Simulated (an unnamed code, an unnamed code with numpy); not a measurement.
**Carriers in Rb2Te**

Aim: where do the bands of Rb2Te have their extrema, how heavy are electrons and holes, and what Seebeck coefficient follows?

Main program and level: unnamed code; DFT LDA, scalar-relativistic, plane waves, PAW.

Report form: the programs' logs are mostly left out.

**1. Set-up**

Symmetry: Fm-3m, No. 225, cubic system. The conventional cell has a = 8.562 Å, b = 8.562 Å, c = 8.562 Å, α = 90.00°, β = 90.00°, γ = 90.00°. Rb has 4 Te at 3.71 Å nearest. Nearest to Te lie 8 Rb at 3.71 Å. Farther neighbours and most contacts between anions are not listed.

**2. A first look on a coarse mesh**

A cheap first run: it tells metal from semiconductor and sets the mesh and the occupations of what follows.

File input.yaml:

```yaml
crystal:
  lattice:
    - [0.0, 4.281104, 4.281104]
    - [4.281104, 0.0, 4.281104]
    - [4.281104, 4.281104, 0.0]
  atoms:
    - { symbol: Rb, position: [0.25, 0.25, 0.25] }
    - { symbol: Rb, position: [0.75, 0.75, 0.75] }
    - { symbol: Te, position: [0.0, 0.0, 0.0] }
kpoints:
  mp_grid: { grid: [4, 4, 4] }
hamiltonian:
  xc: lda
scf:
  occupations: { method: gaussian, width: 0.1 }
output:
  forces: true
  stress: true
  eigenvalues: true
```

Launch:

```console
> dft run input.yaml --threads 16 --pin off --max-ram 61440MiB --backend cuda --events-out ev --progress --plain --runs-dir out --max-vram 78GiB
```

Elapsed: 1.3 s, on 1 × NVIDIA GB200 with 16 threads of Arm Neoverse V2, shared host; peak memory 1 GiB; 1.7 s of CPU time.

Numbers from this step:

```
free energy                         : -13171.6980 eV
pressure                            : -1.257 GPa
energy per atom                     : -4390.5660 eV
volume per atom                     : 52.31 Å³/atom
VBM k                               : 0, -0.5, -0.5
CBM k                               : 0, 0, 0
gap on the ground-state mesh        : 1.647 eV
direct gap on the ground-state mesh : 1.851 eV
```

The cell starts stretched (-1.3 GPa), and the mesh shows a gap of 1.65 eV.

**3. Relaxing the structure**

Gaps and masses hang on the geometry, which is therefore relaxed at this level first.

input.yaml, the sections that differ from step 2:

```yaml
kpoints:
  mp_grid: { grid: [6, 6, 6] }
scf:
  occupations: { method: gaussian, width: 0.02 }
relax:
  adjacent_minimum: "off"
  f_tol: 0.005
  max_steps: 80
  cell: { stress_tol: 0.05 }
# crystal, hamiltonian, output: as in step 2
```

Wall time 2.7 s (1 × NVIDIA GB200 with 16 threads); peak memory 1.1 GiB; 4.6 s of CPU time.

The steps of the relaxation:

| step | energy less that of the first step (eV) | largest force component (eV/Å) | pressure (GPa) | volume (Å³) |
| --- | --- | --- | --- | --- |
| 1 | 0.0000 | 0.0000 | -1.26 | 156.93 |
| 2 | -0.0433 | 0.0000 | -0.83 | 150.39 |
| 3 | -0.0680 | 0.0000 | 0.22 | 139.16 |
| 4 | -0.0692 | 0.0000 | -0.03 | 141.37 |
| 5* | -0.0685 | 0.0000 | -0.03 | 141.37 |

Relaxation steps marked * repeat the geometry before them on a plane-wave basis chosen anew for their cell, so energy and pressure can jump there.

The run keeps the 48 symmetry operations that it works with, so distortions that break them were not tested.

| conventional cell, symmetrised | before | after | change |
| --- | --- | --- | --- |
| a (Å) | 8.562 | 8.269 | -3.4 % |
| b (Å) | 8.562 | 8.269 | -3.4 % |
| c (Å) | 8.562 | 8.269 | -3.4 % |
| volume (Å³/atom) | 52.31 | 47.12 | -9.9 % |

Final coordinates:

```cif
data_structure
_symmetry_space_group_name_H-M 'P 1'
_symmetry_Int_Tables_number 1
_cell_length_a 5.8474
_cell_length_b 5.8474
_cell_length_c 5.8474
_cell_angle_alpha 60.000
_cell_angle_beta 60.000
_cell_angle_gamma 60.000
_cell_volume 141.37
loop_
_atom_site_label
_atom_site_type_symbol
_atom_site_fract_x
_atom_site_fract_y
_atom_site_fract_z
_atom_site_occupancy
Rb1 Rb 0.25000 0.25000 0.25000 1
Rb2 Rb 0.75000 0.75000 0.75000 1
Te3 Te 0.00000 0.00000 0.00000 1
```

This step gave:

```yaml
free_energy: -13171.7671 eV
pressure: -0.02852 GPa
energy_per_atom: -4390.5890 eV
volume_per_atom: 47.12 Å³/atom
gap_on_the_ground_state_mesh: 1.804 eV
direct_gap_on_the_ground_state_mesh: 2.120 eV
```

The relaxation ends with a pressure of -0.03 GPa.

**4. Relaxation**

This relaxation starts from the cell in which the run before ended, with a plane-wave basis chosen for that cell.

input.yaml: that of step 3 with these lines changed.

```diff
@@ -2,5 +2,5 @@
   lattice:
-    - [0.0, 4.281104, 4.281104]
-    - [4.281104, 0.0, 4.281104]
-    - [4.281104, 4.281104, 0.0]
+    - [0.0, 4.1347273409, 4.1347273409]
+    - [4.1347273409, 0.0, 4.1347273409]
+    - [4.1347273409, 4.1347273409, 0.0]
   atoms:
```

It took 1.6 s on 1 × NVIDIA GB200 with 16 threads; peak memory 1 GiB.

Little changed from the start: no atom moved by 0.005 Å and no cell edge by 0.1 %.

**5. Tighter thresholds**

The runs that follow take small differences, which need a base closer to rest than an ordinary relaxation gives.

input.yaml, the sections that differ from step 4:

```yaml
scf:
  occupations: { method: fixed }
relax:
  adjacent_minimum: "off"
  f_tol: 0.001
  max_steps: 60
  cell: { stress_tol: 0.01 }
# crystal, kpoints, hamiltonian, output: as in step 4
```

The job ended after 2.5 s (1 × NVIDIA GB200 with 16 threads; peak memory 1 GiB).

Little changed from the start: no atom moved by 0.005 Å and no cell edge by 0.1 %.

Numbers from this step:

* pressure: -1.91e-5 GPa
* volume per atom: 47.04 Å³/atom
* gap on the ground-state mesh: 1.807 eV
* direct gap on the ground-state mesh: 2.125 eV

**6. Band mesh and path**

A mesh of 10×10×10 points at fixed density shows where the extrema lie and feeds the interpolation.

File input.yaml:

```yaml
crystal:
  lattice:
    - [0.0, 4.1321096067, 4.1321096067]
    - [4.1321096067, 0.0, 4.1321096067]
    - [4.1321096067, 4.1321096067, 0.0]
  atoms:
    - { symbol: Rb, position: [0.25, 0.25, 0.25] }
    - { symbol: Rb, position: [0.75, 0.75, 0.75] }
    - { symbol: Te, position: [0.0, 0.0, 0.0] }
kpoints:
  mp_grid: { grid: [6, 6, 6] }
  band_path:
    path:
      - [[0.0, 0.0, 0.0], [0.5, 0.0, 0.5], [0.5, 0.25, 0.75], [0.375, 0.375, 0.75], [0.0, 0.0, 0.0], [0.5, 0.5, 0.5], [0.625, 0.25, 0.625], [0.5, 0.25, 0.75], [0.5, 0.5, 0.5], [0.375, 0.375, 0.75]]
      - [[0.625, 0.25, 0.625], [0.5, 0.0, 0.5]]
    npoints: 8
hamiltonian:
  xc: lda
scf:
  occupations: { method: gaussian, width: 0.01 }
  n_extra_bands: 9
output:
  eigenvalues: true
  boltztrap: { nscf_kmesh: [10, 10, 10] }
checkpoint:
  read: start.run
  write: ck
  compress: false
  write_wavefunctions: false
  write_every: 100000
```

Run time: 1.9 s. Hardware: 1 × NVIDIA GB200 with 16 threads; peak memory 0.98 GiB.

Electronic bands along the path, in eV, zero at the Fermi level of the run; v1 is the highest filled band, c1 the lowest empty one:

| point | v3 | v2 | v1 | c1 | c2 | c3 | c4 |
| --- | --- | --- | --- | --- | --- | --- | --- |
| Γ | -1.22 | -1.22 | -1.22 | 0.90 | 3.31 | 3.31 | 5.59 |
| halfway | -1.66 | -1.06 | -1.06 | 2.24 | 3.00 | 3.71 | 4.17 |
| X | -1.84 | -0.90 | -0.90 | 1.90 | 2.98 | 4.33 | 4.97 |
| halfway | -1.72 | -1.06 | -0.91 | 1.98 | 3.17 | 4.25 | 4.74 |
| W | -1.40 | -1.40 | -0.91 | 2.06 | 3.66 | 3.66 | 4.52 |
| halfway | -1.55 | -1.23 | -0.92 | 2.07 | 3.39 | 4.01 | 4.51 |
| K | -1.60 | -1.15 | -0.94 | 2.08 | 3.29 | 4.38 | 4.50 |
| halfway | -1.53 | -1.13 | -1.11 | 2.31 | 3.32 | 3.48 | 4.62 |
| Γ | -1.22 | -1.22 | -1.22 | 0.90 | 3.31 | 3.31 | 5.59 |
| halfway | -1.51 | -1.13 | -1.13 | 1.96 | 3.46 | 3.46 | 4.44 |
| L | -1.60 | -1.04 | -1.04 | 2.96 | 3.13 | 3.73 | 3.73 |
| halfway | -1.52 | -1.18 | -1.00 | 2.52 | 3.31 | 3.94 | 4.04 |
| U | -1.60 | -1.15 | -0.94 | 2.08 | 3.29 | 4.38 | 4.50 |
| halfway | -1.55 | -1.23 | -0.92 | 2.07 | 3.39 | 4.01 | 4.51 |
| W | -1.40 | -1.40 | -0.91 | 2.06 | 3.66 | 3.66 | 4.52 |
| halfway | -1.50 | -1.23 | -0.98 | 2.42 | 3.40 | 3.96 | 4.00 |
| L | -1.60 | -1.04 | -1.04 | 2.96 | 3.13 | 3.73 | 3.73 |
| halfway | -1.52 | -1.18 | -1.00 | 2.52 | 3.31 | 3.94 | 4.04 |
| K | -1.60 | -1.15 | -0.94 | 2.08 | 3.29 | 4.38 | 4.50 |
| jump to U | -1.60 | -1.15 | -0.94 | 2.08 | 3.29 | 4.38 | 4.50 |
| halfway | -1.78 | -0.98 | -0.91 | 1.95 | 3.08 | 4.38 | 4.71 |
| X | -1.84 | -0.90 | -0.90 | 1.90 | 2.98 | 4.33 | 4.97 |

On this path the gap is indirect, 1.81 eV, with the valence top at X and the conduction bottom at Γ. The least direct gap is 2.12 eV.

**7. Curvature at the band edges**

Central differences along 13 directions give the curvature at each extremum. Two step lengths are used, which the caption names.

input.yaml, the sections that differ from step 6:

```yaml
kpoints:
  mp_grid: { grid: [6, 6, 6] }
output:
  eigenvalues: true
  eigenstates:
    kpoints:
      - [0.0, 0.0, 0.0]
      - [0.0, 0.005261165, 0.005261165]
      - [0.005261165, 0.0, 0.005261165]
      - [0.005261165, 0.005261165, 0.0]
      - [0.003720206, 0.003720206, 0.007440411]
      - [-0.003720206, 0.003720206, 0.0]
      - [0.003720206, 0.007440411, 0.003720206]
      - [-0.003720206, 0.0, 0.003720206]
      [... 151 more points cut here ...]
# crystal, hamiltonian, scf, checkpoint: as in step 6
```

The job ended after 1.3 s (1 × NVIDIA GB200 with 16 threads; peak memory 1 GiB; 2.6 s of CPU time).

Numbers from this step:

```
gap                             : 1.807 eV
least direct gap at the extrema : 2.125 eV
```

Principal masses from central differences at 0.008 and 0.03 1/Å; none where several bands meet, where no mass tensor could be fitted or where the gap at the point is too small for a parabola. Band extrema:

| band | point | k1 | k2 | k3 | valleys in the zone | degeneracy | E - E_VBM (eV) | direct gap there (eV) | m1 (m_e) | m2 (m_e) | m3 (m_e) | DOS mass of one valley (m_e) | conductivity mass (m_e) | non-parabolicity (1/eV) |
| --- | --- | --- | --- | --- | --- | --- | --- | --- | --- | --- | --- | --- | --- | --- |
| conduction | (0,0,0) | 0 | 0 | 0 | 1 | 1 | 1.807 | 2.125 | 0.277 | 0.277 | 0.277 | 0.277 | 0.277 | - |
| conduction | (0,-0.5,-0.5) | 0 | -0.5 | -0.5 | 3 | 1 | 2.805 | 2.805 | 0.623 | 1.57 | 1.57 | 1.16 | 1.04 | - |
| valence | (0,-0.5,-0.5) | 0 | -0.5 | -0.5 | 3 | 2 | 0 | 2.805 | - | - | - | - | - | - |

Cartesian directions of the cell. Directional masses, by row:

| band | point | branch from the edge | offset from the edge (eV) | m along 100 (m_e) | m along 010 (m_e) | m along 001 (m_e) | m along 110 (m_e) | m along 101 (m_e) | m along 011 (m_e) | m along 111 (m_e) |
| --- | --- | --- | --- | --- | --- | --- | --- | --- | --- | --- |
| conduction | (0,0,0) | 1 | 0 | 0.277 | 0.277 | 0.277 | 0.277 | 0.277 | 0.277 | 0.277 |
| conduction | (0,-0.5,-0.5) | 1 | 0 | 0.623 | 1.58 | 1.58 | 0.892 | 0.892 | 1.57 | 1.04 |
| valence | (0,-0.5,-0.5) | 1 | 0 | 2.95 | 23 | 23 | 5.22 | 5.22 | 7.69 | 5.01 |
| valence | (0,-0.5,-0.5) | 2 | 0 | 2.95 | 0.837 | 0.837 | 1.31 | 1.31 | 0.903 | 1.18 |

The refined gap is 1.807 eV, within a few meV of the value on the ground-state mesh. Spin–orbit coupling is left out, and with these heavy atoms it can move the edges and change the masses.

**8. Boltzmann transport at constant relaxation time**

The bands are interpolated by star functions and summed on a fine mesh. With rigid bands and one relaxation time τ, the Seebeck coefficient is free of τ and the conductivities scale with it.

This step: DFT LDA, scalar-relativistic, plane waves, PAW (unnamed code with numpy post-processing).

This step gave:

```
hole density-of-states mass at 300 K     : 17 m_e, all valleys
electron density-of-states mass at 300 K : 0.284 m_e, all valleys; rough where light
gap used                                 : 1.807 eV
```

Rigid bands, constant relaxation time; rows that the mesh does not resolve are left out; x, y and z agree. Transport, by row, the first 40 of 47 rows:

| T (K) | doping (cm^-3, + holes) | mu - E_VBM (eV) | S x (uV/K) | sigma/tau x (1/(Ω m s)) | kappa_e/tau x (W/(m K s)) | S² sigma/tau x (W/(m K² s)) | R_H, B along z (cm³/C) | Lorenz number (1e-8 V²/K²) | conductivity mass (m_e) | minority/majority carriers | mean S with tau ~ 1/DOS (uV/K) |
| --- | --- | --- | --- | --- | --- | --- | --- | --- | --- | --- | --- |
| 300 | -1.00e21 | 2.778 | -14.1 | 5.80e19 | 4.44e14 | 1.15e10 | -0.00627 | 2.55 | 0.486 | 3.80e-47 | 38.5 |
| 300 | -3.00e20 | 2.315 | -20.6 | 2.29e19 | 1.66e14 | 9.66e9 | -0.0208 | 2.42 | 0.37 | 7.50e-39 | -8.4 |
| 300 | -1.00e20 | 2.068 | -40 | 8.75e18 | 6.22e13 | 1.40e10 | -0.0626 | 2.37 | 0.322 | 3.20e-34 | -19.5 |
| 300 | -3.00e19 | 1.924 | -84.6 | 2.83e18 | 1.86e13 | 2.02e10 | -0.208 | 2.2 | 0.299 | 2.80e-31 | -57.8 |
| 300 | -1.00e19 | 1.855 | -149.7 | 9.66e17 | 5.84e12 | 2.16e10 | -0.625 | 2.02 | 0.292 | 1.20e-29 | -114.9 |
| 300 | -3.00e18 | 1.808 | -240.7 | 2.92e17 | 1.67e12 | 1.69e10 | -2.08 | 1.9 | 0.289 | 2.50e-28 | -199.5 |
| 300 | -1.00e18 | 1.775 | -331.5 | 9.77e16 | 5.45e11 | 1.07e10 | -6.25 | 1.86 | 0.288 | 2.70e-27 | -287.7 |
| 300 | -1.00e17 | 1.713 | -528.2 | 9.78e15 | 5.40e10 | 2.73e9 | -62.5 | 1.84 | 0.288 | 2.90e-25 | -483.1 |
| 300 | 1.00e17 | 0.2526 | 1015 | 5.26e14 | 2.04e9 | 5.42e8 | 85.9 | 1.29 | 5.35 | 2.90e-25 | 1007 |
| 300 | 1.00e18 | 0.1931 | 816.3 | 5.26e15 | 2.04e10 | 3.51e9 | 8.59 | 1.29 | 5.35 | 2.90e-27 | 808.6 |
| 300 | 3.00e18 | 0.1647 | 721.6 | 1.58e16 | 6.11e10 | 8.22e9 | 2.86 | 1.29 | 5.35 | 3.30e-28 | 714 |
| 300 | 1.00e19 | 0.1335 | 617.9 | 5.26e16 | 2.04e11 | 2.01e10 | 0.859 | 1.29 | 5.35 | 2.90e-29 | 610.2 |
| 300 | 3.00e19 | 0.105 | 523.2 | 1.58e17 | 6.11e11 | 4.32e10 | 0.287 | 1.29 | 5.36 | 3.30e-30 | 515.6 |
| 300 | 1.00e20 | 0.0734 | 419.5 | 5.25e17 | 2.04e12 | 9.24e10 | 0.0861 | 1.3 | 5.37 | 2.90e-31 | 411.9 |
| 300 | 3.00e20 | 0.0438 | 324.8 | 1.57e18 | 6.19e12 | 1.65e11 | 0.0289 | 1.32 | 5.4 | 3.00e-32 | 317.6 |
| 300 | 1.00e21 | 0.0082 | 221.2 | 5.12e18 | 2.12e13 | 2.50e11 | 0.00883 | 1.38 | 5.5 | 2.30e-33 | 214.8 |
| 600 | -1.00e21 | 2.744 | -30.7 | 5.66e19 | 9.02e14 | 5.33e10 | -0.00641 | 2.66 | 0.498 | 3.50e-23 | 38.7 |
| 600 | -3.00e20 | 2.31 | -41.5 | 2.27e19 | 3.22e14 | 3.90e10 | -0.0208 | 2.36 | 0.373 | 5.20e-19 | -16.5 |
| 600 | -1.00e20 | 2.059 | -78.2 | 8.62e18 | 1.14e14 | 5.28e10 | -0.0626 | 2.21 | 0.327 | 2.00e-16 | -43.2 |
| 600 | -3.00e19 | 1.905 | -147.3 | 2.76e18 | 3.31e13 | 5.98e10 | -0.208 | 2 | 0.307 | 1.30e-14 | -107.2 |
| 600 | -1.00e19 | 1.818 | -228.9 | 9.38e17 | 1.07e13 | 4.91e10 | -0.626 | 1.9 | 0.301 | 2.10e-13 | -185.2 |
| 600 | -3.00e18 | 1.745 | -327.7 | 2.83e17 | 3.14e12 | 3.04e10 | -2.09 | 1.85 | 0.298 | 2.90e-12 | -281.9 |
| 600 | -1.00e18 | 1.685 | -420.9 | 9.46e16 | 1.04e12 | 1.68e10 | -6.26 | 1.83 | 0.298 | 2.80e-11 | -374.3 |
| 600 | -1.00e17 | 1.564 | -618.6 | 9.47e15 | 1.04e11 | 3.62e9 | -62.6 | 1.83 | 0.298 | 2.90e-9 | -571.7 |
| 600 | 1.00e17 | 0.5468 | 1070 | 4.45e14 | 3.07e9 | 5.09e8 | 96.2 | 1.15 | 6.33 | 2.90e-9 | 1076 |
| 600 | 1.00e18 | 0.4278 | 871 | 4.45e15 | 3.07e10 | 3.38e9 | 9.62 | 1.15 | 6.33 | 2.90e-11 | 877.2 |
| 600 | 3.00e18 | 0.371 | 776.4 | 1.34e16 | 9.21e10 | 8.05e9 | 3.21 | 1.15 | 6.33 | 3.20e-12 | 782.6 |
| 600 | 1.00e19 | 0.3087 | 672.6 | 4.45e16 | 3.07e11 | 2.01e10 | 0.962 | 1.15 | 6.33 | 2.90e-13 | 678.8 |
| 600 | 3.00e19 | 0.2518 | 578 | 1.34e17 | 9.21e11 | 4.46e10 | 0.321 | 1.15 | 6.33 | 3.20e-14 | 584.2 |
| 600 | 1.00e20 | 0.1891 | 474.2 | 4.44e17 | 3.07e12 | 9.99e10 | 0.0963 | 1.15 | 6.34 | 2.80e-15 | 480.5 |
| 600 | 3.00e20 | 0.1311 | 379.5 | 1.33e18 | 9.25e12 | 1.91e11 | 0.0322 | 1.16 | 6.37 | 3.10e-16 | 386.2 |
| 600 | 1.00e21 | 0.0646 | 275.7 | 4.36e18 | 3.12e13 | 3.31e11 | 0.00974 | 1.19 | 6.46 | 2.50e-17 | 283.6 |
| 900 | -3.00e20 | 2.299 | -62.2 | 2.24e19 | 4.64e14 | 8.66e10 | -0.0209 | 2.31 | 0.378 | 2.70e-12 | -25.4 |
| 900 | -1.00e20 | 2.042 | -111.9 | 8.42e18 | 1.59e14 | 1.05e11 | -0.0628 | 2.1 | 0.335 | 2.20e-10 | -67.3 |
| 900 | -3.00e19 | 1.873 | -192.7 | 2.67e18 | 4.63e13 | 9.92e10 | -0.209 | 1.93 | 0.316 | 6.60e-9 | -144.8 |
| 900 | -1.00e19 | 1.763 | -279.7 | 9.06e17 | 1.52e13 | 7.09e10 | -0.627 | 1.86 | 0.311 | 8.10e-8 | -230.1 |
| 900 | -3.00e18 | 1.661 | -380.6 | 2.74e17 | 4.51e12 | 3.96e10 | -2.09 | 1.83 | 0.309 | 1.00e-6 | -330.2 |
| 900 | -1.00e18 | 1.573 | -474.4 | 9.13e16 | 1.50e12 | 2.06e10 | -6.27 | 1.82 | 0.309 | 9.40e-6 | -423.7 |
| 900 | -1.00e17 | 1.393 | -672.3 | 9.15e15 | 1.52e11 | 4.13e9 | -62.7 | 1.84 | 0.308 | 9.50e-4 | -621.6 |
| 900 | 1.00e17 | 0.854 | 1042 | 4.02e14 | 4.64e10 | 4.36e8 | 58.2 | 12.8 | 7.02 | 9.50e-4 | - |

Mean of the diagonal. Table of Seebeck coefficient by p-type doping:

| p-type doping (cm^-3) | 300 K (μV/K) | 600 K (μV/K) | 900 K (μV/K) |
| --- | --- | --- | --- |
| 1.0e17 | 1015 | 1070 | 1042 |
| 1.0e18 | 816 | 871 | 895 |
| 3.0e18 | 722 | 776 | 801 |
| 1.0e19 | 618 | 673 | 697 |
| 3.0e19 | 523 | 578 | 602 |
| 1.0e20 | 420 | 474 | 499 |
| 3.0e20 | 325 | 380 | 404 |
| 1.0e21 | 221 | 276 | 300 |

The density of states has structure finer than the step of the table below, so its rows give means over 0.2 eV, whole bins alone (the curve runs from -1.5 to 3.3 eV). Peaks (eV: height): -0.66: 12.1, -0.22: 17.6.

Density of states against energy, zero at the valence-band maximum; means over each step:

| energy (eV) | density of states (states/eV/cell) |
| --- | --- |
| -1.2 | 0 |
| -1.0 | 0.152 |
| -0.8 | 2.73 |
| -0.6 | 6.86 |
| -0.4 | 2.60 |
| -0.2 | 12.0 |
| 0.0 | 5.61 |
| 0.2 | 0 |
| 0.4 | 0 |
| 0.6 | 0 |
| 0.8 | 0 |
| 1.0 | 0 |
| 1.2 | 0 |
| 1.4 | 0 |
| 1.6 | 0 |
| 1.8 | 0.0138 |
| 2.0 | 0.0694 |
| 2.2 | 0.117 |
| 2.4 | 0.164 |
| 2.6 | 0.217 |
| 2.8 | 0.666 |
| 3.0 | 2.49 |
| 3.2 | 2.87 |

Settings: bands on 10×10×10 points, 333 star functions (5 a point), sums on 70×70×70; no shift of the gap.

The thermal density-of-states mass of electrons, 0.28 mₑ, agrees with 0.28 mₑ from the curvature and the valley count.

**9. Results**

```json
{"gap": "1.807 eV, indirect", "valence-band maximum": "k = (0, -0.5, -0.5)", "conduction-band minimum": "k = (0, 0, 0)", "electron masses (mₑ)": "0.277, 0.277, 0.277", "hole valleys": "3", "hole masses along [100], from the top branch down (mₑ)": "2.95, 2.95", "hole masses along [111], from the top branch down (mₑ)": "5.01, 1.18", "Seebeck coefficient at 300 K, n-type 1e19 cm⁻³ (x, y, z)": "-150, -150, -150 µV/K", "Seebeck coefficient at 300 K, p-type 1e19 cm⁻³ (x, y, z)": "618, 618, 618 µV/K"}
```

What this shows: Rb2Te has an indirect gap of 1.81 eV at this level, from k = (0, -0.5, -0.5) to k = (0, 0, 0), with conductivity masses of 0.28 mₑ (from the curvature) for electrons and 5.3 mₑ (thermal average) for holes. The conduction valley is nearly isotropic. The valence top is 2-fold degenerate, so holes have several branches whose masses depend on direction. At 1e20 cm⁻³ and 300 K the power factor over τ is larger for holes, by a factor of 6.6; equal relaxation times are assumed, which favours heavy bands. Between 1e17 and 1e18 cm⁻³ the Seebeck coefficient of holes falls by 198 µV/K, the (k/e) ln 10 = 198 µV/K a decade of a non-degenerate gas. At 300 K and 1e18 cm⁻³ the holes give a Lorenz number of 1.29e-8 V²/K², against 1.86e-8 for one parabolic band: bands that are flat along one direction or narrow against kT pull it down (1.49e-8 in two dimensions). Holes this heavy tend to trap themselves as small polarons, for which band transport fails. Semilocal functionals usually give gaps that are too small, and light masses that are too light along with them. Spin–orbit coupling is left out, which can shift and split bands of the heavier elements.

[Launcher and loader lines and one remark on files are left out of these logs.]

[Logs are printed without paths, hosts, clocks, repeated set-up lines and the standing remarks that a program may print on its own settings, such as how far it seeks lower states.]

[Hosts, paths, dates, database ids (printed as entryN), source tags and the programs' standing remarks are cut or masked in the printed files.]
